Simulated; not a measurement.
# V_K-H (+1) in a 54-atom cell of KF (Fm-3m), part 2 of 2

Wanted: the geometry of V_K-H at charge +1 in KF (Fm-3m), and the states that it brings. We take a cell of 54 host atoms with 1 K taken out and 1 H put in.

Plane-wave PAW DFT, PBEsol and r2SCAN; relaxation and single points of a defect supercell at fixed charge in a uniform background.

So far: Starting point; Relaxation, PBEsol.

## (2) Relaxation, PBEsol (continued)

Level of this step: plane-wave PAW DFT, PBEsol; relaxation of all atoms of a defect supercell at fixed charge in a uniform background; PAW set soft_1.

Relaxation path:

| step | energy less that of the first step (eV) | largest force component (eV/Å) |
| --- | --- | --- |
| 1 | 0.0000 | 2.5980 |
| 2 | -0.6782 | 1.3207 |
| 3 | -0.8222 | 0.2208 |
| 4 | -0.8900 | 0.1656 |
| 5 | -0.9227 | 0.1198 |
| 6 | -0.9341 | 0.0636 |
| 7 | -0.9394 | 0.8009 |
| 8 | -0.9857 | 0.6946 |
| 9 | -1.0932 | 0.4488 |
| 10 | -1.2522 | 0.5638 |
| 11 | -1.3506 | 0.7517 |
| 12 | -1.4443 | 0.7461 |
| 13 | -1.4796 | 0.1455 |
| 14 | -1.4841 | 0.0298 |
| 15 | -1.4837 | 0.0447 |
| 16 | -1.4850 | 0.0104 |
| 17 | -1.4851 | 0.0463 |
| 18 | -1.4857 | 0.0161 |

Relaxation step 15 was tried and not accepted.

The atoms that moved most (Å, from the sites as typed, ahead of the random displacement, the mean shift of all atoms taken out):

| atom | dx | dy | dz | length |
| --- | --- | --- | --- | --- |
| H54 | 1.090 | -0.001 | 0.566 | 1.229 |
| F28 | 0.358 | 0.000 | 0.673 | 0.762 |
| F34 | -0.659 | -0.001 | -0.355 | 0.748 |
| K35 | 0.205 | 0.001 | -0.237 | 0.313 |
| F46 | -0.041 | 0.241 | 0.010 | 0.244 |
| F32 | -0.039 | -0.240 | 0.012 | 0.243 |
| F44 | -0.229 | 0.001 | -0.032 | 0.231 |
| F50 | -0.004 | -0.001 | 0.196 | 0.196 |

The largest force component ends at 0.0161 eV/Å, within the tolerance of 0.02 eV/Å. The energy fell by 1.49 eV, counted from the randomly displaced start.

The atoms nearest to the centre after the run:

| atom | distance (Å) |
| --- | --- |
| H54 | 1.540 |
| F28 | 2.013 |
| F34 | 2.027 |
| F50 | 2.852 |
| F44 | 2.884 |
| F46 | 2.890 |
| F32 | 2.900 |
| K13 | 3.625 |
| K39 | 3.671 |

Neighbours of the added atoms: H54: F28 1.15, F34 1.17, K35 2.53 Å.

Among the atoms that came to bonding distance: F34–H54 1.17 Å (from 3.13).

## (3) Levels and charges at this geometry

The relaxed structure is kept and the sampling changed to a 2×2×2 shifted mesh. This run also reports how far each state near the gap is spread, and the spin density at the nuclei.

The sampling is now a 2×2×2 shifted mesh.

Input file qp1_M1.point/input.yaml:

```yaml
crystal:
  checkpoint: "../qp1_M1.relax_smeared.run"
  host: checkpoint
total_charge: 1
basis:
  ecutwfc: 420
  xc_grid: 2
hamiltonian:
  xc: pbesol
  pseudopotentials: { kind: paw, paw: { folder: soft_1 }, xc_functional: pbe }
kpoints:
  mp_grid: { grid: [2, 2, 2], shift: [0.5, 0.5, 0.5] }
magnetization:
  spin_polarized: true
  initial_magnetization: 1
  spin_locking: { lock_magnetization: hard }
scf:
  occupations: { method: fermi_dirac, width: 0.01 }
  max_iter: 80
output:
  forces: true
  eigenvalues: true
  charged_corrections:
    epsilon: 2.02
    static_epsilon: 6.21
    defect_position: [0.666667, 0.666667, 0.333333]
  eigenstates: { localisation: true }
  populations: true
  efg: {}
checkpoint:
  read: "../qp1_M1.relax_smeared.run"
  write: "../qp1_M1.point.run"
  compress: false
  write_wavefunctions: false
  write_every: 100000
```

The run is started by

```
dft run input.yaml --threads 4 --pin off --max-ram 7536MiB --backend cpu --events-out ev --progress --plain --runs-dir out
```

Numbers of over 12 decimals in the logs are rounded to 6 here.

The log of the run:

```text
[...]
crystal.checkpoint: the structure is that of <dir>, a `relax` run, at its step 18: its result, under pbesol at a charge of 1 e; 54 atoms read, 0 with a starting moment; crystal.structure_sha256 for this input is
[...]
Crystal: 54 atoms, lattice volume = 1009.949 Å³
Basis set: ecut = 420 eV, 19795 PW (Γ), exchange–correlation on 160×160×160 points (8 copies of the dense FFT grid, shifted against one another)
Bands: 266, of which v1, the nominal top of the filled ones, is band 212 counted from 1 (211 counted from 0)
Symmetry: 1 space group operations
[...]
k-points: 4 of 8 (time reversal used)
[...]
Stability of the state it starts from, as read at its close in the collinear treatment: not read negative (Ritz values of 1 − χ₀K, real part plus size of imaginary part, from 1.0 to 1.2, by its mixing steps under no symmetry); [...]
Starting moments: Σ|m| = 1 μB on 54 of 54 sites; this step starts from the density that it was given
[...]
iter 1 solved again at ethr=4.57e-6 eV; its pass at ethr=3.10e-3 eV (dr2=1.93e-2 eV) is discarded
SCF iter   1: F=—  HF=-61114.227296 eV  |F-HF|=—  |Δ(HF+E_count)|=         —  Δρ=1.49e-3 (↑1.78e-5 ↓1.49e-3)  dr2=1.93e-2  dr2_m=5.16e-3  M=1.000 μB ∫|m|=1.045 μB  β_m=0.30  ethr=4.57e-6  ⟨swp⟩=11.1  Hψ=15159  notcnv=0  defer=5
[...]
spin=Collinear: Kerker preconditioning applied to the charge; magnetization (m = ρ↑ − ρ↓) channel mixes plain (no charge-response kernel on spin).
SCF iter   2: F=—  HF=-61114.230341 eV  |F-HF|=—  |Δ(HF+E_count)|=   3.04e-3  Δρ=3.66e-3 (↑2.15e-4 ↓3.66e-3)  dr2=1.63e-1  dr2_m=2.86e-2  M=1.000 μB ∫|m|=1.049 μB  β_m=0.13  ethr=4.56e-6  ⟨swp⟩=2.2  Hψ=2863  notcnv=0  defer=9  recentre
[...]
SCF iter  31: F=-61114.228265 eV  HF=-61114.228265 eV  |F-HF|=7.42e-10  |Δ(HF+E_count)|=  2.91e-11  Δρ=3.25e-7 (↑1.60e-7 ↓3.25e-7)  dr2=1.46e-9  dr2_m=2.08e-10  M=1.000 μB ∫|m|=1.042 μB  ethr=1.27e-12  ⟨swp⟩=2.0  Hψ=3758  notcnv=0
SCF 1 converged in 31 iterations: F = -61114.228265 eV  dr2 = 1.46e-9
[...]
SCF converged after 31 iterations
[...]
Magnetization: 1.0000 μB (212.0000 up, 211.0000 down)
Absolute magnetization: 1.0423 μB (∫|ρ↑−ρ↓|, with the PAW one-centre terms)
[...]
Per-site moments (μB) at R_I (Å): [(0.00102153, 1.036503), (0.039487, 1.084250), (3.229236437500218e-5, 1.092708), [... 51 left out ...]
Free energy (F): -61114.228265 eV
[...]
Internal energy: -61114.207298 eV  (E = F + TS)
E sigma→0 (E₀):  -61114.217781 eV
Entropy (-TS):   -0.020967 eV (-0.388 meV/atom)
Fermi energy:    1.199315 (↑ 4.342718, ↓ 1.199315) eV
[...]
--- Forces (eV/Å), atoms counted from 1 ---
  atom   1  K     -0.00281902    -0.00473711    -0.00530678
  atom   2  F     -0.00140047    -0.00152327     0.00001253
  [... 10 atoms left out ...]
  atom  13  K     -0.00296775    -0.00035173     0.00053356
  [... 14 atoms left out ...]
  atom  28  F     -0.00572194    -0.00002474     0.01680194
  [... 3 atoms left out ...]
  atom  32  F     -0.00168923    -0.00073626    -0.00195694
  [... 1 atom left out ...]
  atom  34  F     -0.01069971     0.00052380    -0.00363107
  [... 4 atoms left out ...]
  atom  39  K      0.00501002     0.00143768     0.00687653
  [... 4 atoms left out ...]
  atom  44  F     -0.00140833    -0.00250445     0.00164621
  [... 1 atom left out ...]
  atom  46  F      0.00177151    -0.00076873     0.00172745
  [... 3 atoms left out ...]
  atom  50  F     -0.00037687     0.00268714    -0.00061716
  [... 1 atom left out ...]
  atom  52  K      0.00339765     0.00515339     0.00346177
  [... 1 atom left out ...]
  atom  54  H      0.01071883     0.00037239    -0.01085113
  max |Σ_I F_I| component: 6.57e-6 eV/Å
--- PAW observables at the nuclei: V_zz in 10²¹ V/m², potentials from the cell's mean, atoms counted from 1 ---
  [... 24 lines on atoms farther from the defect left out ...]
  atom  13  K  V_zz =    +0.878987   η = 0.7400   by run symmetry: allowed
            electrostatic potential = -2064.099593 V   contact ρ = 34984.393873 e/Å³   contact ρ_s (e/Å³): all electrons -0.015518, valence -0.015310
  [... 28 lines on atoms farther from the defect left out ...]
  atom  28  F  V_zz =   +11.227638   η = 0.0500   by run symmetry: allowed
[...]
atom  32  F  V_zz =    +3.186246   η = 0.0776   by run symmetry: allowed
[...]
atom  34  F  V_zz =   +10.877749   η = 0.0436   by run symmetry: allowed
[...]
atom  39  K  V_zz =    +1.944022   η = 0.0298   by run symmetry: allowed
[...]
atom  44  F  V_zz =    +3.221822   η = 0.1420   by run symmetry: allowed
[...]
atom  46  F  V_zz =    +3.187646   η = 0.0821   by run symmetry: allowed
[...]
atom  50  F  V_zz =    +3.277166   η = 0.1434   by run symmetry: allowed
[...]
atom  52  K  V_zz =    +1.088499   η = 0.4238   by run symmetry: allowed
[...]
atom  54  H  V_zz =    +0.672862   η = 0.1169   by run symmetry: allowed
[...]
--- Charged-cell corrections in eV (Makov–Payne, q = +1.000 e, ε = 2.020 of the electrons, 6.210 with the ions) ---
[...]
E_corr1          = +1.026070  (monopole, q²α_M/2εL)
  F Makov-Payne    = n/a  (the rows are of the electrons' constant alone; dft place-levels tells what screens the charge)
[...]
--- Band table (eV; the first three rows and the last of 8) ---
[...]
[... further k-points left out ...]
--- Löwdin populations: 54 sites ---
  site symbol       q [e]    m [muB]
     0      K      8.1396     0.0001
     1      F      7.7437     0.0408
  [... 10 atoms left out ...]
    12      K      8.1356    -0.0006
  [... 14 atoms left out ...]
    27      F      7.5860     0.0005
  [... 3 atoms left out ...]
    31      F      7.6997     0.1090
  [... 1 atom left out ...]
    33      F      7.5905     0.0005
  [... 4 atoms left out ...]
    38      K      8.1341    -0.0004
  [... 4 atoms left out ...]
    43      F      7.7021     0.1056
  [... 1 atom left out ...]
    45      F      7.6997     0.1090
  [... 3 atoms left out ...]
    49      F      7.7017     0.1061
  [... 1 atom left out ...]
    51      K      8.1372    -0.0004
  [... 1 atom left out ...]
    53      H      0.5651    -0.0000
  spilling = 0.004885 (of n_electrons = 423.000000)
```

It took 5.4 min on 4 threads of Arm Neoverse V1, shared host; peak memory 5.2 GiB; 20 min of CPU time.

The column dr2 measures how far the density is from self-consistency, as an energy; F and HF (Harris–Foulkes) agree once it is small.

Under PBEsol at a 2×2×2 shifted mesh the largest force component on this structure is 0.02 eV/Å.

States next to the filling edge at the first k-point, on the run's own zero (eigenstates.tsv). The participation number counts the atoms that a state is spread over, of 54; bands count from 0.

| spin | band | energy (eV) | occupation | participation | largest share on | share |
| --- | --- | --- | --- | --- | --- | --- |
| down | 206 | 1.159 | 0.98 | 22.7 | F48 | 0.07 |
| down | 207 | 1.163 | 0.97 | 18.8 | F8 | 0.07 |
| down | 208 | 1.175 | 0.92 | 9.1 | F44 | 0.22 |
| down | 209 | 1.181 | 0.86 | 17.8 | F50 | 0.10 |
| down | 210 | 1.201 | 0.45 | 22.5 | F44 | 0.08 |
| down | 211 | 1.207 | 0.32 | 17.2 | F46 | 0.12 |
| down | 212 | 7.529 | 0.00 | 49.9 | K29 | 0.04 |
| down | 213 | 8.746 | 0.00 | 33.6 | K29 | 0.07 |
| down | 214 | 9.196 | 0.00 | 35.6 | K29 | 0.07 |
| down | 215 | 9.366 | 0.00 | 43.3 | K23 | 0.05 |
| down | 216 | 9.527 | 0.00 | 44.0 | K35 | 0.05 |
| up | 206 | 1.107 | 1.00 | 18.5 | F30 | 0.08 |
| up | 207 | 1.107 | 1.00 | 18.0 | F16 | 0.08 |
| up | 208 | 1.117 | 1.00 | 8.9 | F38 | 0.20 |
| up | 209 | 1.122 | 1.00 | 18.3 | F16 | 0.09 |
| up | 210 | 1.144 | 1.00 | 21.2 | F8 | 0.07 |
| up | 211 | 1.147 | 1.00 | 19.2 | F38 | 0.07 |
| up | 212 | 7.525 | 0.00 | 49.9 | K29 | 0.04 |
| up | 213 | 8.741 | 0.00 | 33.8 | K29 | 0.07 |
| up | 214 | 9.191 | 0.00 | 35.7 | K29 | 0.07 |
| up | 215 | 9.360 | 0.00 | 43.3 | K23 | 0.05 |
| up | 216 | 9.516 | 0.00 | 44.1 | K35 | 0.05 |

Löwdin populations of the atoms near the centre, and their excess over far atoms of the same element, which can also hold differences between inequivalent host sites (the log counts sites from 0):

| atom | distance from the centre (Å) | electrons | excess |
| --- | --- | --- | --- |
| H54 | 1.54 | 0.565 | - |
| F28 | 2.01 | 7.586 | -0.166 |
| F34 | 2.03 | 7.590 | -0.161 |
| F50 | 2.85 | 7.702 | -0.050 |
| F44 | 2.88 | 7.702 | -0.050 |
| F46 | 2.89 | 7.700 | -0.052 |
| F32 | 2.90 | 7.700 | -0.052 |
| K13 | 3.62 | 8.136 | -0.003 |

The largest moments in the atoms' spheres: F46 0.10, F32 0.10, F50 0.10, F44 0.10, F2 0.04, F42 0.04 μB.

Isotropic hyperfine couplings from the contact spin densities (Fermi contact term with core polarisation, no dipolar part), the largest:

| atom | isotope | distance from the centre (Å) | contact spin density (e/Å³) | A (MHz) |
| --- | --- | --- | --- | --- |
| F46 | 19F | 2.89 | 0.0127 | 7.9 |
| F32 | 19F | 2.90 | 0.0127 | 7.9 |
| F50 | 19F | 2.85 | 0.0117 | 7.3 |
| F44 | 19F | 2.88 | 0.0116 | 7.2 |
| F6 | 19F | 7.88 | 0.00591 | 3.7 |
| F2 | 19F | 5.92 | 0.00521 | 3.2 |
| F42 | 19F | 5.92 | 0.00520 | 3.2 |
| F48 | 19F | 5.91 | 0.00481 | 3.0 |
| F14 | 19F | 5.93 | 0.00478 | 3.0 |
| F36 | 19F | 5.83 | 0.00435 | 2.7 |

## (4) Levels and charges at this geometry, r2SCAN

r2SCAN on the same structure is run to see how far the result rests on the functional, though not on the errors that semilocal functionals share; the sampling changes too, to one point at (¼, ¼, ¼), so differences hold both changes. This run also reports how far each state near the gap is spread, and the spin density at the nuclei.

The sampling is now one point at (¼, ¼, ¼).

Input file qp1_M1.r2scan/input.yaml:

```yaml
crystal:
  checkpoint: "../qp1_M1.relax_smeared.run"
  host: checkpoint
total_charge: 1
basis:
  ecutwfc: 500
  xc_grid: 2
hamiltonian:
  xc: r2scan
  pseudopotentials: { kind: paw, paw: { folder: soft_1 } }
kpoints:
  mp_grid: { grid: [1, 1, 1], shift: [0.25, 0.25, 0.25] }
magnetization:
  spin_polarized: true
  initial_magnetization: 1
  spin_locking: { lock_magnetization: hard }
scf:
  occupations: { method: fermi_dirac, width: 0.01 }
  max_iter: 80
output:
  forces: true
  eigenvalues: true
  charged_corrections:
    epsilon: 2.02
    static_epsilon: 6.21
    defect_position: [0.666667, 0.666667, 0.333333]
  eigenstates: { localisation: true }
  populations: true
  efg: {}
checkpoint:
  write: "../qp1_M1.r2scan.run"
  compress: false
  write_wavefunctions: false
  write_every: 100000
```

The log of the run:

```text
[...]
Warning: This run holds its total moment fixed (magnetization.spin_locking.lock_magnetization: hard) and mixes its density by anderson or broyden (scf.mixing.algorithm, typed or taken by auto). [...]
[...]
Crystal: 54 atoms, lattice volume = 1009.949 Å³
Basis set: ecut = 500 eV, 25749 PW (Γ), exchange–correlation on 180×180×180 points (8 copies of the dense FFT grid, shifted against one another)
Bands: 266, of which v1, the nominal top of the filled ones, is band 212 counted from 1 (211 counted from 0)
Symmetry: 1 space group operations
[...]
k-points: 1
[...]
Starting moments: Σ|m| = 1 μB on 54 of 54 sites
[...]
atom  54  H  V_zz =    +0.458099   η = 0.1821   by run symmetry: allowed
[...]
E_corr1          = +1.026070  (monopole, q²α_M/2εL)
[...]
--- Band table (eV) ---
[...]
--- Löwdin populations: 54 sites ---
  site symbol       q [e]    m [muB]
     0      K      8.1275    -0.0001
     1      F      7.7648     0.0413
  [... 10 atoms left out ...]
    12      K      8.1247    -0.0009
  [... 14 atoms left out ...]
    27      F      7.6029     0.0004
  [... 3 atoms left out ...]
    31      F      7.7117     0.1191
  [... 1 atom left out ...]
    33      F      7.6077     0.0003
  [... 4 atoms left out ...]
    38      K      8.1234    -0.0005
  [... 4 atoms left out ...]
    43      F      7.7130     0.1171
  [... 1 atom left out ...]
    45      F      7.7116     0.1191
  [... 3 atoms left out ...]
    49      F      7.7125     0.1177
  [... 1 atom left out ...]
    51      K      8.1264    -0.0006
  [... 1 atom left out ...]
    53      H      0.5522    -0.0001
  spilling = 0.004301 (of n_electrons = 423.000000)
[key lines of the parts left out:]
SCF converged after 37 iterations
Magnetization: 1.0000 μB (212.0000 up, 211.0000 down)
Free energy (F): -62061.376100 eV
Fermi energy:    0.789801 (↑ 4.281292, ↓ 0.789785) eV
```

Run time: 2.9 min. Hardware: 4 threads; peak memory 4 GiB; 12 min of CPU time.

Under r2SCAN at one point at (¼, ¼, ¼) the largest force component on this structure is 0.16 eV/Å, so it isn't at rest in these settings.

The largest moments in the atoms' spheres: F46 0.11, F32 0.11, F50 0.11, F44 0.11, F2 0.04, F42 0.04 μB.

Isotropic hyperfine couplings from the contact spin densities (Fermi contact term with core polarisation, no dipolar part), the largest:

| atom | isotope | distance from the centre (Å) | contact spin density (e/Å³) | A (MHz) |
| --- | --- | --- | --- | --- |
| F46 | 19F | 2.89 | 0.0773 | 48.2 |
| F32 | 19F | 2.90 | 0.0772 | 48.1 |
| F50 | 19F | 2.85 | 0.0751 | 46.8 |
| F44 | 19F | 2.88 | 0.0746 | 46.5 |
| F2 | 19F | 5.92 | 0.0274 | 17.1 |

From the caveats of place-levels on the PBEsol run of this state at a 2×2×2 shifted mesh, each cut to its opening words:

- charge +1 (1 μB): it parts from the run at its places by a charge that spreads by about 3.4 Å along one vector (1.6 Å or more is wide), by its potential at epsilon 2.02, taken [...]
- charge +1 (1 μB): a band-filling correction moves a carrier to the host's band edge, which changes its energy by -0.135 eV
- charge +1 (1 μB): its alignment with the host at atomic sites is doubtful: the cell is too small to show whether the defect's potential has decayed: take a larger one

## (5) Results

| Quantity | Value |
| --- | --- |
| charge | +1 |
| total moment | 1.00 μB, locked in the input |
| energy gained in the first finished relaxation of this state as set up | 1.49 eV, from the start as set up |
| largest displacement from the places given at the start (PBEsol) | 1.23 Å |
| atoms nearest to the centre (PBEsol) | H 1.54, F 2.01, F 2.03, F 2.85, F 2.88, F 2.89, F 2.90 Å |
| states at the filling edge (PBEsol, 2×2×2 shifted mesh) | filled in part |
| largest moment in an atom's sphere (PBEsol, 2×2×2 shifted mesh) | 0.10 μB on F46; 3 others come within a tenth of that |
| states at the filling edge (r2SCAN, one point at (¼, ¼, ¼)) | filled in part |
| largest moment in an atom's sphere (r2SCAN, one point at (¼, ¼, ¼)) | 0.11 μB on F46; 3 others come within a tenth of that |

What this shows: At charge +1 the cell relaxes by 1.49 eV from its start (a figure that depends in part on that start) in its first finished relaxation; after the last one (PBEsol) atoms stand up to 1.23 Å from the places given at the start. place-levels (PBEsol) holds charge +1 at 1 μB, and puts (+1/0) at 0.00 eV (with band filling) above the valence top, with a gap of 6.15 eV. The energy fell by 1.486 eV from the randomly displaced start; against the sites as typed, H54 ends farthest off, by 1.23 Å, once the mean shift is taken out. Against a neutral run at the same places, place-levels reads the difference in charge as wide (3.43 Å where it is widest against the cell, wide from 1.59 Å); the carrier so read can be that of either run. Under PBEsol at a 2×2×2 shifted mesh, some levels at the filling edge are filled in part, under a smearing of 0.01 eV. Under PBEsol at a 2×2×2 shifted mesh, the place-levels run that reads this state adds a band-filling term of -0.13 eV, which it does where it finds carriers beyond a band edge of the host. Under PBEsol the spin or a carrier reads as spread out; as far as it is, those hyperfine couplings shrink as the cell grows and aren't those of a centre alone. Under r2SCAN at one point at (¼, ¼, ¼), some levels at the filling edge are filled in part, under a smearing of 0.01 eV. Under r2SCAN at one point at (¼, ¼, ¼), the place-levels run that reads this state adds a band-filling term of -0.10 eV, which it does where it finds carriers beyond a band edge of the host. What this leaves open (PBEsol results): PBEsol makes the gap too small and tends to spread out bound carriers.

[Logs are printed without paths, hosts, clocks, repeated set-up lines and the standing remarks that a program may print on its own settings, such as how far it seeks lower states.]

[Hosts, paths, dates, database ids (printed as entryN), source tags and the programs' standing remarks are cut or masked in the printed files.]

[A defect's name tells the site on which it was built; relaxed atoms can leave that site.]

[For some hosts the program warned that the k-mesh of the response run may be too coarse for force constants and the static dielectric constant; such warnings are not shown here.]
